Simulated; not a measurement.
**The vacancy V_N (site 2) in Be3N2 (P6_3/mmc) at charge +2**

One charge state (+2) of a vacancy in Be3N2 (P6_3/mmc), run in a cell of 120 host atoms with 1 N taken out.

Main program and level: unnamed code; plane-wave PAW DFT, PBEsol; relaxation and single points of a defect supercell at fixed charge in a uniform background.

## Step 1: The starting structure

The cell holds 119 atoms: 72 Be and 47 N. Cell: a = 9.829 Å, b = 9.829 Å, c = 9.710 Å, α = 90.0°, β = 90.0°, γ = 120.0°. It derives from Be3N2 (space group P6_3/mmc). Nearest the centre at fractional (0.500, 0.667, 0.750): Be106 at 1.64 Å, Be48 at 1.64 Å, Be107 at 1.64 Å, Be97 at 1.67 Å, Be94 at 1.67 Å, N118 at 2.84 Å, N30 at 2.84 Å, N119 at 2.84 Å. The cell carries charge +2.

The host's dielectric constants go in as inputs: (4.54, 4.54, 5.47) for the electrons alone, (11.71, 11.71, 32.82) with the ions, from a response run on this crystal (DFPT, PBEsol) at that run's own cell.

The cell's shortest repeat is 9.7 Å.

The total moment is held at 1 μB.

## Step 2: Relaxation, PBEsol

Random displacements of about 0.05 Å break the site symmetry at the start, so that the relaxation can reach a distorted minimum if there is one. Forces are taken at one point at (¼, ¼, ¼). The cell holds 2 electrons fewer than the neutral one, with a uniform background that keeps it neutral on the whole. The electron count is odd, so at least one spin is unpaired; this run locks the moment at 1 μB.

The input, qp2_M1.relax/input.yaml:

```yaml
crystal:
  lattice:
    - [4.25594168, 2.45716908, 0.0]
    - [-4.25594168, 2.45716908, 0.0]
    - [0.0, 0.0, 9.71005664]
  atoms:
    - { symbol: Be, position: [0.0, 0.66666667, 0.07824696] }
    - { symbol: Be, position: [0.33333333, 0.33333333, 0.07824696] }
    - { symbol: Be, position: [0.66666667, 0.0, 0.07824696] }
    - { symbol: Be, position: [0.0, 0.33333333, 0.57824696] }
    - { symbol: Be, position: [0.33333333, 0.0, 0.57824696] }
    - { symbol: Be, position: [0.66666667, 0.66666667, 0.57824696] }
    - { symbol: Be, position: [0.0, 0.33333333, 0.92175304] }
    - { symbol: Be, position: [0.33333333, 0.0, 0.92175304] }
    - { symbol: Be, position: [0.66666667, 0.66666667, 0.92175304] }
    - { symbol: Be, position: [0.0, 0.66666667, 0.42175304] }
    - { symbol: Be, position: [0.33333333, 0.33333333, 0.42175304] }
    - { symbol: Be, position: [0.66666667, 0.0, 0.42175304] }
    - { symbol: Be, position: [0.0, 0.0, 0.25] }
    - { symbol: Be, position: [0.33333333, 0.66666667, 0.25] }
    - { symbol: Be, position: [0.66666667, 0.33333333, 0.25] }
    - { symbol: Be, position: [0.0, 0.0, 0.75] }
    - { symbol: Be, position: [0.33333333, 0.66666667, 0.75] }
    - { symbol: Be, position: [0.66666667, 0.33333333, 0.75] }
    - { symbol: "N", position: [0.0, 0.0, 0.0] }
    - { symbol: "N", position: [0.33333333, 0.66666667, 0.0] }
    - { symbol: "N", position: [0.66666667, 0.33333333, 0.0] }
    - { symbol: "N", position: [0.0, 0.0, 0.5] }
    - { symbol: "N", position: [0.33333333, 0.66666667, 0.5] }
    - { symbol: "N", position: [0.66666667, 0.33333333, 0.5] }
    - { symbol: "N", position: [0.0, 0.66666667, 0.25] }
    - { symbol: "N", position: [0.33333333, 0.33333333, 0.25] }
    - { symbol: "N", position: [0.66666667, 0.0, 0.25] }
    - { symbol: "N", position: [0.0, 0.33333333, 0.75] }
    - { symbol: "N", position: [0.33333333, 0.0, 0.75] }
    - { symbol: "N", position: [0.66666667, 0.66666667, 0.75] }
  supercell: [2, 2, 1]
  defects: [{ vacancy: 117 }]
total_charge: 2
basis:
  ecutwfc: 420
  xc_grid: 2
hamiltonian:
  xc: pbesol
kpoints:
  mp_grid: { grid: [1, 1, 1], shift: [0.25, 0.25, 0.25] }
magnetization:
  spin_polarized: true
  initial_magnetization: 1
  spin_locking: { lock_magnetization: hard }
scf:
  occupations: { method: fixed }
  max_iter: 100
output:
  forces: true
  charged_corrections:
    epsilon: [4.54, 4.54, 5.47]
    static_epsilon: [11.71, 11.71, 32.82]
relax:
  f_tol: 0.02
  max_steps: 80
  random_displacement: { amplitude: 0.05, seed: 574 }
checkpoint:
  write: "../qp2_M1.relax.run"
  compress: false
  write_wavefunctions: true
  write_every: 100000
```

The run is started by

```bash
> dft run input.yaml --threads 4 --pin off --max-ram 7536MiB --backend cpu --events-out ev --progress --plain --runs-dir out
```

Numbers of over 12 decimals in the logs are rounded to 6 here.

Log:

```text
[... repeated set-up lines and file paths are left out, and long positions are rounded to six places ...]
Engine: dft, aarch64-unknown-linux-gnu
Pseudopotentials: kind: paw
Pseudopotential: Be, paw, valence charge 2, recommended cutoff 420 eV (normal), Be.paw
Pseudopotential: N, paw, valence charge 5, recommended cutoff 420 eV (normal), N.paw
Functional definition: PBEsol
  exchange = pbesol_x
  correlation = pbesol_c
Crystal: 119 atoms, lattice volume = 812.349 Å³
Basis set: ecut = 420 eV, 15933 PW (Γ), exchange–correlation on 144×144×144 points (8 copies of the dense FFT grid, shifted against one another)
Bands: 308, of which v1, the nominal top of the filled ones, is band 189 counted from 1 (188 counted from 0)
Symmetry: 1 space group operations
k-points: 1
Non-local potential: Be, projectors of the file, l = 0: 2, l = 1: 2, l = 2: 1
Non-local potential: N, projectors of the file, l = 0: 2, l = 1: 2, l = 2: 1
PAW form: soft (Blöchl's): semilocal exchange-correlation on the pseudo side does not see the compensation charge
PAW frozen core: Be, regenerated for the run's functional, and the local potential with it (the file was generated under x = pbe(κ = 0.804, μ = 0.219515), c = pbe(β = 0.066725))
PAW frozen core: N, regenerated for the run's functional, and the local potential with it (the file was generated under x = pbe(κ = 0.804, μ = 0.219515), c = pbe(β = 0.066725))
PAW one-centre angular grid: Be, 110 points (default); XC on 64 Gauss nodes
PAW one-centre angular grid: N, 110 points (default); XC on 64 Gauss nodes
Initial density: superposition of atomic densities (chi_scale 0.1, normalization cell, long waves kept (reshape's long-wave potential 0.25 eV rms))
Starting moments: Σ|m| = 1 μB on 119 of 119 sites
Initial wavefunctions: pseudopotential atomic-orbital guess
Functional: x = pbesol(κ = 0.804, μ = 0.123457), c = pbesol(β = 0.046)
SCF iter   1: F=—  HF=-24482.043090 eV  |F-HF|=—  |Δ(HF+E_count)|=         —  Δρ=6.21e-2 (↑6.16e-2 ↓6.21e-2)  dr2=1.48e2  dr2_m=6.60e-2  M=1.000 μB ∫|m|=1.001 μB  β_m=0.30  ethr=3.10e-3  ⟨swp⟩=6.0  Hψ=2272  notcnv=0  defer=230
preconditioner: auto → Resta (q_TF=auto, 2.401 Å⁻¹)  ε∞=3.4  [insulator: Δε(μ)=1.028 eV  Ē_g=16.287 eV  n_scr=198 (ndim 8)  ℏωp=25.3 eV  f_vac=0.000  ε∞_Penn≈3.4]
spin=Collinear: Resta preconditioning applied to the charge; magnetization (m = ρ↑ − ρ↓) channel mixes plain (no charge-response kernel on spin).
SCF iter   2: F=—  HF=-24447.654285 eV  |F-HF|=—  |Δ(HF+E_count)|=    3.44e1  Δρ=3.12e-2 (↑3.12e-2 ↓3.10e-2)  dr2=3.74e1  dr2_m=1.31e-2  M=1.000 μB ∫|m|=1.002 μB  β_m=0.44  ethr=3.10e-3  ⟨swp⟩=2.5  Hψ=1021  notcnv=0  defer=231
SCF iter   3: F=—  HF=-24438.327009 eV  |F-HF|=—  |Δ(HF+E_count)|=    9.33e0  Δρ=1.37e-2 (↑1.27e-2 ↓1.37e-2)  dr2=4.05e0  dr2_m=5.27e-2  M=1.000 μB ∫|m|=1.060 μB  β_m=0.72  ethr=3.10e-3  ⟨swp⟩=2.5  Hψ=879  notcnv=0  defer=233
SCF iter   4: F=—  HF=-24438.287251 eV  |F-HF|=—  |Δ(HF+E_count)|=   3.98e-2  Δρ=1.10e-2 (↑5.26e-3 ↓1.10e-2)  dr2=4.30e0  dr2_m=1.11e-1  M=1.000 μB ∫|m|=1.135 μB  β_m=0.56  ethr=1.08e-3  ⟨swp⟩=3.0  Hψ=793  notcnv=0  defer=235
SCF iter   5: F=—  HF=-24437.710884 eV  |F-HF|=—  |Δ(HF+E_count)|=   5.76e-1  Δρ=2.68e-3 (↑1.41e-3 ↓2.68e-3)  dr2=1.73e-1  dr2_m=7.72e-3  M=1.000 μB ∫|m|=1.088 μB  β_m=0.59  ethr=1.08e-3  ⟨swp⟩=2.5  Hψ=666  notcnv=0  defer=234
SCF iter   6: F=—  HF=-24437.694106 eV  |F-HF|=—  |Δ(HF+E_count)|=   1.68e-2  Δρ=1.03e-3 (↑7.94e-4 ↓1.03e-3)  dr2=3.17e-2  dr2_m=8.24e-4  M=1.000 μB ∫|m|=1.097 μB  β_m=0.62  ethr=4.59e-5  ⟨swp⟩=2.5  Hψ=620  notcnv=0  defer=235
SCF iter   7: F=—  HF=-24437.693284 eV  |F-HF|=—  |Δ(HF+E_count)|=   8.22e-4  Δρ=3.89e-4 (↑3.21e-4 ↓3.89e-4)  dr2=3.53e-3  dr2_m=9.23e-5  M=1.000 μB ∫|m|=1.105 μB  β_m=0.63  ethr=8.40e-6  ⟨swp⟩=2.5  Hψ=692  notcnv=0  defer=235
SCF iter   8: F=—  HF=-24437.693366 eV  |F-HF|=—  |Δ(HF+E_count)|=   8.22e-5  Δρ=1.86e-4 (↑1.25e-4 ↓1.86e-4)  dr2=7.68e-4  dr2_m=2.57e-5  M=1.000 μB ∫|m|=1.108 μB  β_m=0.62  ethr=9.36e-7  ⟨swp⟩=3.0  Hψ=966  notcnv=0  defer=235
SCF iter   9: F=—  HF=-24437.693360 eV  |F-HF|=—  |Δ(HF+E_count)|=   6.01e-6  Δρ=5.36e-5 (↑4.74e-5 ↓5.36e-5)  dr2=7.27e-5  dr2_m=1.57e-6  M=1.000 μB ∫|m|=1.108 μB  β_m=0.71  ethr=2.04e-7  ⟨swp⟩=2.5  Hψ=628  notcnv=0  defer=235
SCF iter  10: F=—  HF=-24437.693381 eV  |F-HF|=—  |Δ(HF+E_count)|=   2.09e-5  Δρ=2.84e-5 (↑1.64e-5 ↓2.84e-5)  dr2=1.97e-5  dr2_m=5.60e-7  M=1.000 μB ∫|m|=1.109 μB  β_m=0.62  ethr=1.93e-8  ⟨swp⟩=2.0  Hψ=687  notcnv=0  defer=235
SCF iter  11: F=—  HF=-24437.693379 eV  |F-HF|=—  |Δ(HF+E_count)|=   1.87e-6  Δρ=7.97e-6 (↑5.06e-6 ↓7.97e-6)  dr2=1.27e-6  dr2_m=5.87e-8  M=1.000 μB ∫|m|=1.109 μB  β_m=0.65  ethr=2.65e-9  ⟨swp⟩=3.0  Hψ=1292  notcnv=0
SCF iter  12: F=-24437.693379 eV  HF=-24437.693379 eV  |F-HF|=8.55e-8  |Δ(HF+E_count)|=   2.99e-9  Δρ=3.16e-6 (↑1.92e-6 ↓3.16e-6)  dr2=1.74e-7  dr2_m=1.32e-8  M=1.000 μB ∫|m|=1.109 μB  ethr=3.38e-10  ⟨swp⟩=2.0  Hψ=1001  notcnv=0
SCF 1 converged in 12 iterations: F = -24437.693379 eV  dr2 = 1.74e-7
  greatest PAW one-centre occupation: 0.790 electrons in one spin orbital (limit 2), on the N atom at site 24 (counted from 0), in its partial waves of l = 0
relax step   1: F+E_penalty+E_count = -24437.69337892 eV  Δ(F+E_penalty+E_count) = +0.000e0 eV  max|allowed force component| = 1.909e0 eV/Å  Δτ_max = 0.0000 Å  (12 SCF iters, dr2 threshold 1.00e-5 eV, accepted)
[... the SCF cycles and remarks between the steps are left out from here to the last step ...]
relax step   2: F+E_penalty+E_count = -24439.75626383 eV  Δ(F+E_penalty+E_count) = -2.063e0 eV  max|allowed force component| = 1.070e0 eV/Å  Δτ_max = 0.0584 Å  (8 SCF iters, dr2 threshold 1.00e-4 eV, accepted)
relax step   3: F+E_penalty+E_count = -24441.02098880 eV  Δ(F+E_penalty+E_count) = -1.265e0 eV  max|allowed force component| = 1.195e0 eV/Å  Δτ_max = 0.2000 Å  (9 SCF iters, dr2 threshold 7.15e-5 eV, accepted)
relax step   4: F+E_penalty+E_count = -24441.33756455 eV  Δ(F+E_penalty+E_count) = -3.166e-1 eV  max|allowed force component| = 5.446e-1 eV/Å  Δτ_max = 0.1656 Å  (6 SCF iters, dr2 threshold 1.00e-4 eV, accepted)
relax step   5: F+E_penalty+E_count = -24441.63156913 eV  Δ(F+E_penalty+E_count) = -2.940e-1 eV  max|allowed force component| = 1.683e-1 eV/Å  Δτ_max = 0.2000 Å  (6 SCF iters, dr2 threshold 6.16e-5 eV, accepted)
relax step   6: F+E_penalty+E_count = -24441.71160197 eV  Δ(F+E_penalty+E_count) = -8.003e-2 eV  max|allowed force component| = 8.731e-2 eV/Å  Δτ_max = 0.1903 Å  (8 SCF iters, dr2 threshold 2.70e-6 eV, accepted)
relax step   7: F+E_penalty+E_count = -24441.71601286 eV  Δ(F+E_penalty+E_count) = -4.411e-3 eV  max|allowed force component| = 3.419e-2 eV/Å  Δτ_max = 0.0153 Å  (6 SCF iters, dr2 threshold 7.28e-7 eV, accepted)
SCF iter   1: F=—  HF=-24441.716441 eV  |F-HF|=—  |Δ(HF+E_count)|=         —  Δρ=8.31e-5 (↑8.20e-5 ↓8.31e-5)  dr2=2.90e-4  dr2_m=6.78e-7  M=1.000 μB ∫|m|=1.032 μB  β_m=0.30  ethr=9.33e-7  ⟨swp⟩=5.0  Hψ=1144  notcnv=0  defer=235
SCF iter   2: F=—  HF=-24441.716398 eV  |F-HF|=—  |Δ(HF+E_count)|=   4.35e-5  Δρ=5.69e-5 (↑5.61e-5 ↓5.69e-5)  dr2=1.29e-4  dr2_m=3.58e-7  M=1.000 μB ∫|m|=1.031 μB  β_m=0.59  ethr=7.68e-8  ⟨swp⟩=1.0  Hψ=632  notcnv=0  defer=231
SCF iter   3: F=—  HF=-24441.716347 eV  |F-HF|=—  |Δ(HF+E_count)|=   5.09e-5  Δρ=1.27e-5 (↑1.22e-5 ↓1.27e-5)  dr2=4.95e-6  dr2_m=2.31e-8  M=1.000 μB ∫|m|=1.031 μB  β_m=0.59  ethr=3.43e-8  ⟨swp⟩=2.0  Hψ=667  notcnv=0  defer=230
SCF iter   4: F=—  HF=-24441.716279 eV  |F-HF|=—  |Δ(HF+E_count)|=   6.85e-5  Δρ=3.63e-6 (↑3.63e-6 ↓3.59e-6)  dr2=3.73e-7  dr2_m=4.15e-9  M=1.000 μB ∫|m|=1.031 μB  β_m=0.74  ethr=1.31e-9  ⟨swp⟩=2.0  Hψ=701  notcnv=0  defer=230
SCF iter   5: F=-24441.716278 eV  HF=-24441.716278 eV  |F-HF|=1.07e-8  |Δ(HF+E_count)|=   6.58e-8  Δρ=9.07e-7 (↑9.07e-7 ↓8.71e-7)  dr2=2.05e-8  dr2_m=2.09e-10  M=1.000 μB ∫|m|=1.031 μB  ethr=2.65e-11  ⟨swp⟩=3.0  Hψ=1378  notcnv=0
SCF 8 converged in 5 iterations: F = -24441.716278 eV  dr2 = 2.05e-8
relax step   8: F+E_penalty+E_count = -24441.71627846 eV  Δ(F+E_penalty+E_count) = -2.656e-4 eV  max|allowed force component| = 6.561e-3 eV/Å  Δτ_max = 0.0045 Å  (5 SCF iters, accepted)
NSCF: frozen V_eff on 1 k-points
the band table was solved once a step of the walk had ended and its energy, with any forces and stress, was formed, with the checks that follow a solve (3243 applications of the Hamiltonian). They found nothing against the state; [...]
SCF converged after 5 iterations
Magnetization: 1.0000 μB (189.0000 up, 188.0000 down)
Absolute magnetization: 1.0322 μB (∫|ρ↑−ρ↓|, with the PAW one-centre terms)
Spin contamination: 0.0024 ħ² per cell (⟨S²⟩ above its minimum at these occupations)
Per-site moments (μB) at R_I (Å): [(7.481531209236231e-5, 0.682681), (3.670637919001729e-5, 0.686109), (-1.5704860469322273e-6, 0.682726), [... 116 left out ...]
Free energy (F): -24441.716278 eV
Harris-Foulkes:  -24441.716278 eV  (|F-HF|=1.07e-8)
Internal energy: -24441.716278 eV  (E = F + TS)
E sigma→0 (E₀):  -24441.716278 eV
Fermi energy:    8.263507 (↑ 8.263507, ↓ 7.570917) eV
--- Per-component energies (eV) ---
  E_band       = 621.605875
  E_kinetic    = 7800.015201
  E_local      = -9865.873779  (includes V_loc(G=0)·N_el)
  E_nonlocal   = 2469.780475
  E_hartree    = 3183.157614
  E_xc         = -4254.058916
  E_vxc        = -5128.971358  (∫ρ·V_xc dr)
  E_paw        = -9895.869528  (= ΣΔE_a)
  E_vpaw       = -1019.665766  (= ΣTr[D̂ρ^β])
  E_aug_tail   = 0.004507  (compensation charges beyond the density's cutoff)
  E_ewald      = -13880.878752
  E_core_change = 2.006900  (= ΣΔE_core)
  E_smearing   = -0.000000  (= −TS)
  E_closure    = 0.000000  (closes the sum)
  E_deformation_potential = 37.102735  (in the stress; not in F)
  Σ components = -24441.716278   (vs F -24441.716278, Δ=0.00e0)
--- Forces (eV/Å), atoms counted from 1 ---
  atom   1  Be    -0.00004685    -0.00090642    -0.00192456
  atom   2  Be     0.00026543    -0.00020656    -0.00188076
  [... 45 atoms left out ...]
  atom  48  Be     0.00303712     0.00151606     0.00058873
  [... 10 atoms left out ...]
  atom  59  N     -0.00208700    -0.00245752    -0.00074892
  atom  60  N     -0.00148403    -0.00062259    -0.00087048
  [... 28 atoms left out ...]
  atom  89  N     -0.00102085     0.00272058    -0.00139232
  [... 4 atoms left out ...]
  atom  94  Be     0.00411392    -0.00230673     0.00214287
  [... 2 atoms left out ...]
  atom  97  Be    -0.00302472     0.00237514    -0.00656095
  [... 8 atoms left out ...]
  atom 106  Be    -0.00436528     0.00188817    -0.00047312
  atom 107  Be     0.00015610    -0.00353790     0.00171970
  [... 10 atoms left out ...]
  atom 118  N      0.00112708    -0.00082403    -0.00118170
  atom 119  N      0.00123316     0.00283058    -0.00102711
  max |Σ_I F_I| component: 2.42e-5 eV/Å
--- Charged-cell corrections in eV (Makov–Payne, q = +2.000 e, ε = [11.710, 11.710, 32.820]) ---
  F (periodic)     = -24441.716278  (uncorrected; the corrections below are reported, never added to it)
  E_corr1          = +0.497151  (monopole, q²α_M/2ε̄L, of the cell on which ε is isotropic)
  F Makov-Payne    = -24441.219127  (F + E_corr1; no measured alignment; for a localised charge, not one spread in a band: unchecked)
  no potential alignment in this run, which stands beside a crystal: run the host's input off dft write-host-input, and read the two finished runs by dft place-levels (neither reads a slab, a wire or a sheet, whose cell leaves a vacuum)
--- Band table (eV) ---
  k-point 0 ↑: bands = ["-8.2945", "-8.0284", "-8.0041", "-7.9728", [... 300 left out ...] "19.3528", "19.3570", "19.4004", "19.4277"]
  k-point 0 ↓: bands = ["-8.2834", "-8.0151", "-7.9940", "-7.9658", [... 300 left out ...] "19.3664", "19.3736", "19.4307", "19.4421"]
--- Relaxed structure (8 steps of the walk, 8 accepted, 0 SCFs on fresh bases) ---
  F+E_penalty+E_count = -24441.71627846 eV   max|allowed force component| = 6.561e-3 eV/Å
  atoms:
    - { symbol: Be, position: [-0.002252, 0.329318, 0.080215] }
    - { symbol: Be, position: [0.169428, 0.168013, 0.078252] }
    [... 45 atoms left out ...]
    - { symbol: Be, position: [0.319626, 0.667196, 0.788334] }
    [... 10 atoms left out ...]
    - { symbol: N, position: [0.169094, 0.500525, 0.750461] }
    - { symbol: N, position: [0.335626, 0.833779, 0.751071] }
    [... 28 atoms left out ...]
    - { symbol: N, position: [0.664940, -0.001626, 0.751116] }
    [... 4 atoms left out ...]
    - { symbol: Be, position: [0.500283, 0.674927, 0.553791] }
    [... 2 atoms left out ...]
    - { symbol: Be, position: [0.500367, 0.658348, 0.942195] }
    [... 8 atoms left out ...]
    - { symbol: Be, position: [0.500439, 0.486657, 0.711300] }
    - { symbol: Be, position: [0.680885, 0.847673, 0.788079] }
    [... 10 atoms left out ...]
    - { symbol: N, position: [0.666866, 0.502129, 0.748942] }
    - { symbol: N, position: [0.831563, 0.831742, 0.750416] }
```

The job ended after 3.9 min (4 threads of Arm Neoverse V2, shared host; peak memory 2.9 GiB).

Step by step:

```tsv
step	energy less that of the first step (eV)	largest force component (eV/Å)
1	0.0000	1.9091
2	-2.0629	1.0696
3	-3.3276	1.1948
4	-3.6442	0.5446
5	-3.9382	0.1683
6	-4.0182	0.0873
7	-4.0226	0.0342
8	-4.0229	0.0066
```

The atoms that moved most (Å, from the sites as typed, ahead of the random displacement, the mean shift of all atoms taken out):

```tsv
atom	dx	dy	dz	length
Be48	-0.122	-0.068	0.374	0.399
Be106	0.117	-0.067	-0.374	0.397
Be107	-0.002	0.137	0.372	0.396
Be94	-0.068	0.039	-0.236	0.248
Be97	0.073	-0.042	0.200	0.217
N112	-0.035	0.020	0.176	0.181
N51	0.026	0.008	-0.169	0.171
N110	0.006	-0.027	-0.166	0.168
```

The largest force component ends at 0.0066 eV/Å, within the tolerance of 0.02 eV/Å. The energy fell by 4.02 eV, counted from the randomly displaced start.

The atoms nearest to the centre after the run:

```tsv
atom	distance (Å)
Be106	1.811
Be48	1.814
Be107	1.816
Be97	1.868
Be94	1.907
N112	2.761
N51	2.772
N110	2.777
N59	2.817
N30	2.817
N118	2.821
N60	2.822
N119	2.822
N89	2.823
```

[end of part 1 of 2]

[Logs are printed without paths, hosts, clocks, repeated set-up lines and the standing remarks that a program may print on its own settings, such as how far it seeks lower states.]

[Hosts, paths, dates, database ids (printed as entryN), source tags and the programs' standing remarks are cut or masked in the printed files.]

[A defect's name tells the site on which it was built; relaxed atoms can leave that site.]

[For some hosts the program warned that the k-mesh of the response run may be too coarse for force constants and the static dielectric constant; such warnings are not shown here.]
